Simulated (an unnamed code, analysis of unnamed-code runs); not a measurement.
# Cr on the Ga site in GaP: charge-transition level, r2SCAN, part 2 of 2

Subject: Cr on the Ga site in GaP. Wanted: its charge-transition level, in one set-up (r2SCAN, 64-site cell, r2SCAN lattice, 500 eV, k: the single point 1/4 1/4 1/4 then 2x2x2 shifted 0.5 0.5 0.5). The model is a cell of 64 host atoms with 1 Ga taken out and 1 Cr put in. The level is the Fermi energy at which two charge states have equal formation energy, after a correction for the images of the charge. A meta-GGA costs about twice a GGA and mends lattice constants and part of the gap.

unnamed code; r2SCAN, 64-site cell, r2SCAN lattice, 500 eV, k: the single point 1/4 1/4 1/4 then 2x2x2 shifted 0.5 0.5 0.5.

So far: Set-up; Relaxation, charge +1.

### 3. Relaxation, charge −1

Level of this step: plane-wave PAW DFT, r2SCAN; relaxation of all atoms of a defect supercell (unnamed code).

The input displaces the atoms at random before the relaxation, so that it can leave a symmetric saddle if there is one.

relax2/input.yaml

```yaml
relax:
  f_tol: 0.02
  max_steps: 80
  random_displacement: { amplitude: 0.05, seed: 923 }
crystal:
  lattice:
    - [10.901, 0.0, 0.0]
    - [0.0, 0.0, -10.901]
    - [0.0, 10.901, 0.0]
  atoms:
    - { symbol: Ga, position: [0.0, 0.0, 0.0] }
    - { symbol: Ga, position: [0.0, 0.25, 0.25] }
[... 9 atom lines left out ...]
    - { symbol: Ga, position: [0.25, 0.25, 0.5] }
[... 3 atom lines left out ...]
    - { symbol: P, position: [0.375, 0.375, 0.625] }
[... 2 atom lines left out ...]
    - { symbol: Ga, position: [0.25, 0.5, 0.25] }
[... 3 atom lines left out ...]
    - { symbol: P, position: [0.375, 0.625, 0.375] }
[... 10 atom lines left out ...]
    - { symbol: Ga, position: [0.5, 0.25, 0.25] }
[... 3 atom lines left out ...]
    - { symbol: P, position: [0.625, 0.375, 0.375] }
[... 3 atom lines left out ...]
    - { symbol: Ga, position: [0.5, 0.25, 0.75] }
[... 1 atom line left out ...]
    - { symbol: Ga, position: [0.75, 0.25, 0.5] }
[... 5 atom lines left out ...]
    - { symbol: Ga, position: [0.5, 0.75, 0.25] }
    - { symbol: Ga, position: [0.75, 0.5, 0.25] }
[... 5 atom lines left out ...]
    - { symbol: Cr, position: [0.5, 0.5, 0.5], spin: 4.0 }
[... 3 atom lines left out ...]
    - { symbol: P, position: [0.625, 0.625, 0.625] }
[... 2 atom lines left out ...]
    - { symbol: P, position: [0.875, 0.875, 0.625] }
  host:
    repeats: [2, 2, 2]
    atoms:
      - { symbol: Ga, position: [0.0, 0.0, 0.0] }
      - { symbol: Ga, position: [0.0, 0.5, 0.5] }
      # ... 6 more atoms of the perfect host
total_charge: -1
basis:
  ecutwfc: 500
  xc_grid: 2
hamiltonian:
  xc: r2scan
kpoints:
  mp_grid: { grid: [1, 1, 1], shift: [0.25, 0.25, 0.25] }
magnetization:
  spin_polarized: true
  initial_magnetization: 4
  spin_locking: { lock_magnetization: hard }
scf:
  occupations: { method: fermi_dirac, width: 0.01 }
  max_iter: 120
output:
  forces: true
  charged_corrections:
    epsilon: 10.68
    static_epsilon: 12.72
    defect_position: [0.5, 0.5, 0.5]
checkpoint:
  write: "../relax2.run"
  compress: false
  write_wavefunctions: true
  write_every: 100000
```

Started as:

```bash
$ dft run input.yaml --threads 32 --pin off --max-ram 84787MiB --backend cuda --events-out ev --progress --plain --runs-dir out --max-vram 78GiB
```

Numbers of over 12 decimals in the logs are rounded to 6 here.

Log:

```text
[...]
Crystal: 64 atoms, lattice volume = 1295.385 Å³
Basis set: ecut = 500 eV, 32987 PW (Γ), exchange–correlation on 160×160×160 points (8 copies of the dense FFT grid, shifted against one another)
Bands: 355, of which v1, the nominal top of the filled ones, is band 289 counted from 1 (288 counted from 0)
Symmetry: 1 space group operations
k-points: 1
[...]
Starting moments: Σ|m| = 4 μB on 1 of 64 sites
[...]
SCF iter   1: F=—  HF=-145200.186878 eV  |Δ(HF+E_count)|=         —  Δρ=2.51e-2 (↑2.51e-2 ↓2.32e-2)  dr2=3.29e1  dr2_τ=1.49e-1  dr2_m=1.68e-1  M=4.000 μB ∫|m|=4.316 μB  Hψ=2908
[...]
SCF iter   2: F=—  HF=-145197.998877 eV  |Δ(HF+E_count)|=    2.19e0  Δρ=1.74e-2 (↑1.70e-2 ↓1.74e-2)  dr2=1.46e1  dr2_τ=1.84e-2  dr2_m=9.65e-2  M=4.000 μB ∫|m|=4.555 μB  Hψ=1407  κ⁻¹=1.0e0(r=1)
[...]
Free energy (F): -145198.772467 eV
[...]
Internal energy: -145198.772467 eV  (E = F + TS)
E sigma→0 (E₀):  -145198.772467 eV
Fermi energy:    7.951007 (↑ 7.951007, ↓ 7.806839) eV
[...]
--- Forces (eV/Å), atoms counted from 1 ---
  atom   1  Ga     0.00094712     0.00221903     0.00118661
  atom   2  Ga    -0.00045095     0.00359494     0.00116494
  [... 4 atoms left out ...]
  [... 58 more lines of this table ...]
  max |Σ_I F_I| component: 8.85e-4 eV/Å
--- Charged-cell corrections in eV (Makov–Payne, q = -1.000 e, ε = 12.720) ---
[...]
E_corr1          = +0.147324  (monopole, q²α_M/2εL)
[...]
--- Band table (eV) ---
[...]
--- Relaxed structure (8 steps of the walk, 6 accepted, 0 SCFs on fresh bases) ---
  F+E_penalty+E_count = -145198.77246650 eV   max|allowed force component| = 1.028e-2 eV/Å
  atoms:
    - { symbol: Ga, position: [-0.000622, 0.000308, 0.000791] }
    - { symbol: Ga, position: [-0.000404, 0.250246, 0.250702] }
    [... 4 atoms left out ...]
  [... 58 more lines of this table ...]
[key lines of the parts left out:]
SCF converged after 2 iterations
Magnetization: 4.0000 μB (291.0000 up, 287.0000 down)
```

Elapsed: 20 s, on 1 × NVIDIA GB200 with 32 threads of Arm Neoverse V2, shared host; peak memory 2.8 GiB; 62 s of CPU time.

The steps of the relaxation:

```
step  energy less that of the first step (eV)  largest force component (eV/Å)
   1                                   0.0000                          1.2004
   2                                  -0.8494                          0.3306
   3                                  -0.7618                          0.6146
   4                                  -0.9519                          0.0433
   5                                  -0.9511                          0.0962
   6                                  -0.9530                          0.0833
   7                                  -0.9549                          0.0103
   8                                  -0.9549                          0.0103
```

Relaxation steps 3, 5 were tried and not accepted.

The atoms that moved most (Å, from the sites as typed, ahead of the random displacement, the mean shift of all atoms taken out):

```
atom      dx      dy      dz  length
 P23  -0.062   0.017  -0.014   0.066
 P38   0.018   0.013   0.062   0.066
Cr57   0.015  -0.045  -0.013   0.050
 P16   0.009  -0.043  -0.013   0.046
Ga50  -0.028   0.028   0.016   0.043
Ga51  -0.013   0.025   0.029   0.040
Ga42  -0.007  -0.029  -0.021   0.036
Ga60  -0.003   0.034   0.004   0.034
```

Neighbours of Cr57 at the end:

```
atom  distance (Å)
 P16         2.365
 P23         2.371
 P38         2.373
 P61         2.393
Ga50         3.782
Ga51         3.785
Ga34         3.830
Ga60         3.830
Ga19         3.832
Ga42         3.860
Ga27         3.864
Ga59         3.868
Ga12         3.869
Ga58         3.870
Ga44         3.883
Ga28         3.886
```

Read from the output:

```
free energy                           : -145198.7725 eV
total moment                          : 4 μB
integral of the absolute spin density : 4.596 μB
spin contamination                    : 0.1213
```

The relaxation ends 15 meV an atom lower than the displaced start, with a largest force component of 0.010 eV/Å.

### 4. Single point, charge +1

The relaxed structure is kept, and the final numbers are taken at the final level and k-points.

This step: plane-wave PAW DFT, r2SCAN; single point of a defect supercell.

point0/input.yaml

```yaml
crystal:
  lattice:
    - [10.901, 0.0, 0.0]
    - [0.0, 0.0, -10.901]
    - [0.0, 10.901, 0.0]
  atoms:
    - { symbol: Ga, position: [-0.000495473, 0.000490111, 0.00084146] }
    - { symbol: Ga, position: [-7.1097e-05, 0.25032387, 0.250866959] }
[... 13 atom lines left out ...]
    - { symbol: P, position: [0.376223649, 0.377095825, 0.62540774] }
[... 2 atom lines left out ...]
    - { symbol: Ga, position: [0.24885935, 0.499442164, 0.250195256] }
[... 3 atom lines left out ...]
    - { symbol: P, position: [0.376215567, 0.624957529, 0.377529008] }
[... 10 atom lines left out ...]
    - { symbol: Ga, position: [0.498509974, 0.249746606, 0.25019646] }
[... 3 atom lines left out ...]
    - { symbol: P, position: [0.624048782, 0.377130361, 0.377557479] }
[... 5 atom lines left out ...]
    - { symbol: Ga, position: [0.750610085, 0.24967703, 0.503278874] }
[... 6 atom lines left out ...]
    - { symbol: Ga, position: [0.750590668, 0.502910961, 0.250092336] }
[... 5 atom lines left out ...]
    - { symbol: Cr, position: [0.49628181, 0.497202127, 0.4976969], spin: 2.0 }
    - { symbol: Ga, position: [0.498121272, 0.749595928, 0.750092467] }
    - { symbol: Ga, position: [0.748839381, 0.498950082, 0.750198561] }
    - { symbol: Ga, position: [0.748775078, 0.749703977, 0.499313235] }
    - { symbol: P, position: [0.61924224, 0.620050447, 0.620541502] }
[... 2 atom lines left out ...]
    - { symbol: P, position: [0.873259152, 0.874141897, 0.625686771] }
  host:
    repeats: [2, 2, 2]
    atoms:
      - { symbol: Ga, position: [0.0, 0.0, 0.0] }
      - { symbol: Ga, position: [0.0, 0.5, 0.5] }
      # ... 6 more atoms of the perfect host
total_charge: 1
basis:
  ecutwfc: 500
  xc_grid: 2
hamiltonian:
  xc: r2scan
kpoints:
  mp_grid: { grid: [2, 2, 2], shift: [0.5, 0.5, 0.5] }
magnetization:
  spin_polarized: true
  initial_magnetization: 2
  spin_locking: { lock_magnetization: hard }
scf:
  occupations: { method: fermi_dirac, width: 0.01 }
  max_iter: 120
output:
  forces: true
  charged_corrections:
    epsilon: 10.68
    static_epsilon: 12.72
    defect_position: [0.5, 0.5, 0.5]
  eigenvalues: true
checkpoint:
  read: "../relax0.run"
  write: "../point0.run"
  compress: false
  write_wavefunctions: true
  write_every: 100000
```

Log:

```text
[...]
device memory: the entry about to start is reckoned to put 31.3 GiB on a device that reports 182.5 GiB free (of which the cap on the GPU budget leaves the run 78.0 GiB)
GPU FFT provider: cuFFT
GPU libraries: cuBLAS 13.8.1, cuFFT 12.4.0, cuSOLVER 12.3.2
GPU matrix products: emulated (plane waves: as basis.precision tells), large ones in fixed point in workspaces of 1.00 GiB
Crystal: 64 atoms, lattice volume = 1295.385 Å³
Basis set: ecut = 500 eV, 32987 PW (Γ), exchange–correlation on 160×160×160 points (8 copies of the dense FFT grid, shifted against one another)
Bands: 353, of which v1, the nominal top of the filled ones, is band 288 counted from 1 (287 counted from 0)
Symmetry: 1 space group operations
[...]
k-points: 4 of 8 (time reversal used)
[...]
Absolute magnetization: 3.4709 μB (∫|ρ↑−ρ↓|, with the PAW one-centre terms)
[...]
Per-site moments (μB) at R_I (Å): [(-0.000552945, 0.971767), (-0.000129985, 0.972298), (-0.000129967, 0.972404), [... 6 left out ...]
Free energy (F): -145213.740250 eV
[...]
Internal energy: -145213.740250 eV  (E = F + TS)
E sigma→0 (E₀):  -145213.740250 eV
Fermi energy:    6.945144 (↑ 6.931098, ↓ 7.472219) eV
[...]
--- Forces (eV/Å), atoms counted from 1 ---
  atom   1  Ga    -0.01637752    -0.01488983     0.02066529
  atom   2  Ga    -0.02807798    -0.01753022     0.01467851
  [... 4 atoms left out ...]
  [... 58 more lines of this table ...]
  max |Σ_I F_I| component: 1.13e-3 eV/Å
--- Charged-cell corrections in eV (Makov–Payne, q = +1.000 e, ε = 10.680 of the electrons, 12.720 with the ions) ---
[...]
E_corr1          = +0.175464  (monopole, q²α_M/2εL)
  F Makov-Payne    = n/a  (the rows are of the electrons' constant alone; dft place-levels tells what screens the charge)
[...]
--- Band table (eV; the first three rows and the last of 8) ---
[...]
[key lines of the parts left out:]
SCF converged after 10 iterations
Magnetization: 2.0000 μB (289.0000 up, 287.0000 down)
```

Wall time 5.3 s (1 × NVIDIA GB200 with 32 threads); peak memory 2.7 GiB; 25 s of CPU time.

This step gave:

- free energy: -145213.7402 eV
- total moment: 2 μB
- integral of the absolute spin density: 3.471 μB
- spin contamination: 0.3045

The other runs of this kind differ in structure, charge or spin alone:

```
                    run    outcome  energy less the first (eV)  moment (μB)   time
single point, charge +1  converged                      0.0000         2.00  5.3 s
 single point, charge 0  converged                      7.3315         3.00  5.4 s
```

### 5. Single point, charge −1

This step: plane-wave PAW DFT, r2SCAN; single point of a defect supercell.

point2/input.yaml

```yaml
crystal:
  lattice:
    - [10.901, 0.0, 0.0]
    - [0.0, 0.0, -10.901]
    - [0.0, 10.901, 0.0]
  atoms:
    - { symbol: Ga, position: [-0.000622113, 0.000308009, 0.000790763] }
    - { symbol: Ga, position: [-0.00040387, 0.250246076, 0.250701627] }
[... 13 atom lines left out ...]
    - { symbol: P, position: [0.375217256, 0.376449577, 0.621752374] }
[... 6 atom lines left out ...]
    - { symbol: P, position: [0.368631595, 0.626518505, 0.377291646] }
[... 3 atom lines left out ...]
    - { symbol: Ga, position: [0.251137321, 0.499730251, 0.748192884] }
[... 6 atom lines left out ...]
    - { symbol: Ga, position: [0.5017622, 0.249929821, 0.251233019] }
[... 3 atom lines left out ...]
    - { symbol: P, position: [0.626023672, 0.369596285, 0.376918459] }
[... 3 atom lines left out ...]
    - { symbol: Ga, position: [0.498752865, 0.252202138, 0.748041225] }
[... 7 atom lines left out ...]
    - { symbol: Ga, position: [0.496742538, 0.748755924, 0.253225485] }
    - { symbol: Ga, position: [0.748193367, 0.497595451, 0.252990238] }
[... 5 atom lines left out ...]
    - { symbol: Cr, position: [0.500732091, 0.501445335, 0.496528756], spin: 4.0 }
[... 1 atom line left out ...]
    - { symbol: Ga, position: [0.749224787, 0.502868205, 0.749883143] }
    - { symbol: Ga, position: [0.749043846, 0.749900849, 0.503803756] }
    - { symbol: P, position: [0.625205491, 0.626128537, 0.627408344] }
[... 2 atom lines left out ...]
    - { symbol: P, position: [0.874909217, 0.87587387, 0.626260164] }
  host:
    repeats: [2, 2, 2]
    atoms:
      - { symbol: Ga, position: [0.0, 0.0, 0.0] }
      - { symbol: Ga, position: [0.0, 0.5, 0.5] }
      # ... 6 more atoms of the perfect host
total_charge: -1
basis:
  ecutwfc: 500
  xc_grid: 2
hamiltonian:
  xc: r2scan
kpoints:
  mp_grid: { grid: [2, 2, 2], shift: [0.5, 0.5, 0.5] }
magnetization:
  spin_polarized: true
  initial_magnetization: 4
  spin_locking: { lock_magnetization: hard }
scf:
  occupations: { method: fermi_dirac, width: 0.01 }
  max_iter: 120
output:
  forces: true
  charged_corrections:
    epsilon: 10.68
    static_epsilon: 12.72
    defect_position: [0.5, 0.5, 0.5]
  eigenvalues: true
checkpoint:
  read: "../relax2.run"
  write: "../point2.run"
  compress: false
  write_wavefunctions: true
  write_every: 100000
```

Log:

```text
[...]
GPU FFT provider: cuFFT
GPU libraries: cuBLAS 13.8.1, cuFFT 12.4.0, cuSOLVER 12.3.2
[...]
Crystal: 64 atoms, lattice volume = 1295.385 Å³
Basis set: ecut = 500 eV, 32987 PW (Γ), exchange–correlation on 160×160×160 points (8 copies of the dense FFT grid, shifted against one another)
Bands: 355, of which v1, the nominal top of the filled ones, is band 289 counted from 1 (288 counted from 0)
Symmetry: 1 space group operations
[...]
k-points: 4 of 8 (time reversal used)
[...]
GPU buffer pool allocated for 512000 grid points (all kernels)
[...]
SCF iter  12: F=-145198.702292 eV  HF=-145198.702292 eV  |Δ(HF+E_count)|=   4.05e-7  Δρ=1.89e-6 (↑1.89e-6 ↓1.27e-6)  dr2=9.10e-8  dr2_τ=1.27e-9  dr2_m=1.04e-8  M=4.000 μB ∫|m|=4.548 μB  Hψ=12525
SCF 1 converged in 12 iterations: F = -145198.702292 eV  dr2 = 9.10e-8
[...]
SCF converged after 12 iterations
Magnetization: 4.0000 μB (291.0000 up, 287.0000 down)
Absolute magnetization: 4.5426 μB (∫|ρ↑−ρ↓|, with the PAW one-centre terms)
[...]
Per-site moments (μB) at R_I (Å): [(-4.140763356249396e-5, 0.973398), (0.000147475, 0.971551), (0.000150012, 0.971566), [... 6 left out ...]
Free energy (F): -145198.702292 eV
[...]
Internal energy: -145198.702274 eV  (E = F + TS)
E sigma→0 (E₀):  -145198.702283 eV
Entropy (-TS):   -0.000018 eV (-0.000 meV/atom)
Fermi energy:    7.878187 (↑ 7.878187, ↓ 7.808306) eV
[...]
--- Forces (eV/Å), atoms counted from 1 ---
  atom   1  Ga    -0.01009218    -0.01246970     0.01212390
  atom   2  Ga    -0.02132073    -0.01403372     0.00877997
  [... 4 atoms left out ...]
  [... 58 more lines of this table ...]
  max |Σ_I F_I| component: 9.47e-4 eV/Å
--- Charged-cell corrections in eV (Makov–Payne, q = -1.000 e, ε = 10.680 of the electrons, 12.720 with the ions) ---
[...]
E_corr1          = +0.175464  (monopole, q²α_M/2εL)
[...]
--- Band table (eV; the first three rows and the last of 8) ---
[...]
```

Elapsed: 8.3 s, on 1 × NVIDIA GB200 with 32 threads; peak memory 2.6 GiB; 38 s of CPU time.

This step gave:

```yaml
free_energy: -145198.7023 eV
total_moment: 4.000 μB
integral_of_the_absolute_spin_density: 4.543 μB
spin_contamination: 0.1309
```

### 6. Charge-transition levels

A charged cell feels its images and has its own zero of potential; this step corrects both and places the level between the host's band edges.

This step: place-levels on r2SCAN runs: charge-transition levels with image-charge correction and potential alignment at the atomic sites.

levels.yaml

```yaml
host:
  run: host.point.run
states: [point0.run, point1.run, point2.run]
geometry_from:
  point0.run: relax0.run
  point1.run: relax1.run
  point2.run: relax2.run
  host.point.run: host.relax.run
```

Started as:

```bash
$ dft place-levels levels.yaml -- --threads 32 --pin off --max-ram 84787MiB
```

Log:

```text
(+1/0) 0.305 eV above the valence edge, 1.539 eV under the conduction edge
(0/-1) 0.932 eV above the valence edge, 0.912 eV under the conduction edge
  edges by r2scan, gap 1.844 eV; the host is sampled to repeats of 30.83 Å
  the defect's cells are sampled to repeats of 30.83 Å, like sampling
  charge +1: -145213.6133 eV with its correction of +0.127 eV, at epsilon 12.72, aligned at sites: -0.0204 eV, mean over 35 atomic sites at or beyond 5.45 Å from the defect at [0.5000, 0.5000, 0.5000], with +0.000000 for the charge's moments and without [...]
  charge 0: +0.000 eV for its dipole among its images, +0.000 omitted
  charge -1: -145198.5774 eV with its correction of +0.125 eV, at epsilon 12.72, aligned at sites: +0.0224 eV, mean over 35 atomic sites at or beyond 5.45 Å from the defect at [0.5000, 0.5000, 0.5000], with +0.000000 for the charge's moments and without [...]
  of states[0] (point0.run): how wide its charge is, is not read beside other atoms or cores, and a band state would take no correction. [...]
  of states[1] (point1.run): stability_check_not_made
[...]
```

Run time: 0.19 s. Hardware: 32 threads.

Numbers from this step:

```yaml
gap: 1.844 eV
```

### 7. Outcome

- static dielectric constant used: 12.7
- band gap of the host: 1.84 eV
- (plus 1/0) level above the valence-band top: 0.31 eV
- (0/-1) level above the valence-band top: 0.93 eV
- time of the whole chain: 79 s on 32 threads and a graphics card

In words: (0/-1) level above the valence-band top: computed 0.93 eV, measured 1.125 eV; 0.19 eV below the measurement. (+1/0) level above the valence-band top: computed 0.31 eV, measured 0.5 eV; 0.19 eV below the measurement. The level is counted in a gap of 1.84 eV, and the correction is screened by a dielectric constant of 12.7 from a linear-response run on the host (PBEsol). Levels hang on the band edges, which semilocal functionals place too close together. The total moment is locked at the high-spin value, which doesn't force the spin onto the d shell; spin-orbit coupling, which lowers the gap of these hosts' heavier members, is left out. Limits: the total moment of each charge state is locked at an assumed value.

[Logs are printed without paths, hosts, clocks, repeated set-up lines and the standing remarks that a program may print on its own settings, such as how far it seeks lower states.]

[Hosts, paths, dates, database ids (printed as entryN), source tags and the programs' standing remarks are cut or masked in the printed files.]

[For some hosts the program warned that the k-mesh of the response run may be too coarse for force constants and the static dielectric constant; such warnings are not shown here.]
